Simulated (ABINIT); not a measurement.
Two runs on BaO (Fm-3m).

The database entry behind the starting cell differs from later determinations by our own check (about 0.7 % short), so it need not match the best structure at ambient conditions.

It takes space group Fm-3m (No. 225, cubic). The conventional cell has a = 5.500 Å, b = 5.500 Å, c = 5.500 Å, α = 90.00°, β = 90.00°, γ = 90.00°. Nearest to Ba lie 6 O at 2.75 Å. Nearest to O lie 6 Ba at 2.75 Å. Farther neighbours and most contacts between anions are not listed.

```cif
data_structure
_symmetry_space_group_name_H-M 'P 1'
_symmetry_Int_Tables_number 1
_cell_length_a 3.8891
_cell_length_b 3.8891
_cell_length_c 3.8891
_cell_angle_alpha 60.000
_cell_angle_beta 60.000
_cell_angle_gamma 60.000
_cell_volume 41.59
loop_
_atom_site_label
_atom_site_type_symbol
_atom_site_fract_x
_atom_site_fract_y
_atom_site_fract_z
_atom_site_occupancy
Ba1 Ba 0.00000 0.00000 0.00000 1
O2 O 0.50000 0.50000 0.50000 1
```

The cell and positions come from the Crystallography Open Database and are kept as given unless a step says otherwise. Spin-orbit coupling is left out unless a run names it.

The first (ABINIT, G0W0 on PBE, norm-conserving files, 4×4×4 mesh, 160 bands, screening to 195.9 eV, Godby-Needs plasmon pole) moved the gap on the mesh from 1.94 eV to 2.93 eV.

Question: What gap does the second give (ABINIT, evGW0 on PBE, norm-conserving files, 4×4×4 mesh, 160 bands, screening to 195.9 eV, Godby-Needs plasmon pole, carried to self-consistency)?

3.13 eV, that is +0.20 eV from the first. Updating the levels in G widens the gap a little.

The 4×4×4 mesh is coarse for this cell, which bears on the long-range parts of exchange and screening.

The many-body steps are scalar-relativistic: spin-orbit coupling is not in them.

Measured cost of this study's runs, whether or not they are used above (ABINIT, PBE, BaO, 2 atoms, cutoff 36 Ha), all on 4 MPI ranks of Arm Neoverse V1, shared host:

| run | k-mesh | bands | screening cutoff | frequencies | runs | wall time |
| --- | --- | --- | --- | --- | --- | --- |
| SCF | 6×6×6 | – | – | – | 1 | 9 s |
| states at fixed density | 4×4×4 | 168 | – | – | 1 | 42 s |
| screening | 4×4×4 | 160 | 7.2 Ha | plasmon pole | 1 | 36 s |
| G0W0 self-energy | 4×4×4 | 160 | 7.2 Ha | plasmon pole | 1 | 19 s |
| evGW0 self-energy, one cycle | 4×4×4 | 160 | 7.2 Ha | plasmon pole | 3 | 5 min each |

Each time is that of one step. Some steps read the files of earlier runs, which need not all be listed here.

[Paths, hosts, dates, memory and timing lines, banners, echoed tables and standing remarks are left out of the program output.]

[Logs are printed without paths, hosts, clocks, repeated set-up lines and the standing remarks that a program may print on its own settings, such as how far it seeks lower states.]

[Runs of the session that timed out or met a known fault of the program may be left out.]

[Hosts, paths, dates, database ids (printed as entryN), source tags and the programs' standing remarks are cut or masked in the printed files.]

[G0W0 gaps are taken among the corrected bands and points alone; a level outside them can change the order at an edge.]

[Where the unnamed code stands beside ABINIT at settings called matched, ABINIT's density can come from a denser mesh and the files from another edition; pairs whose starting gaps differed by over 0.03 eV were left out, so agreement reads better than it is.]
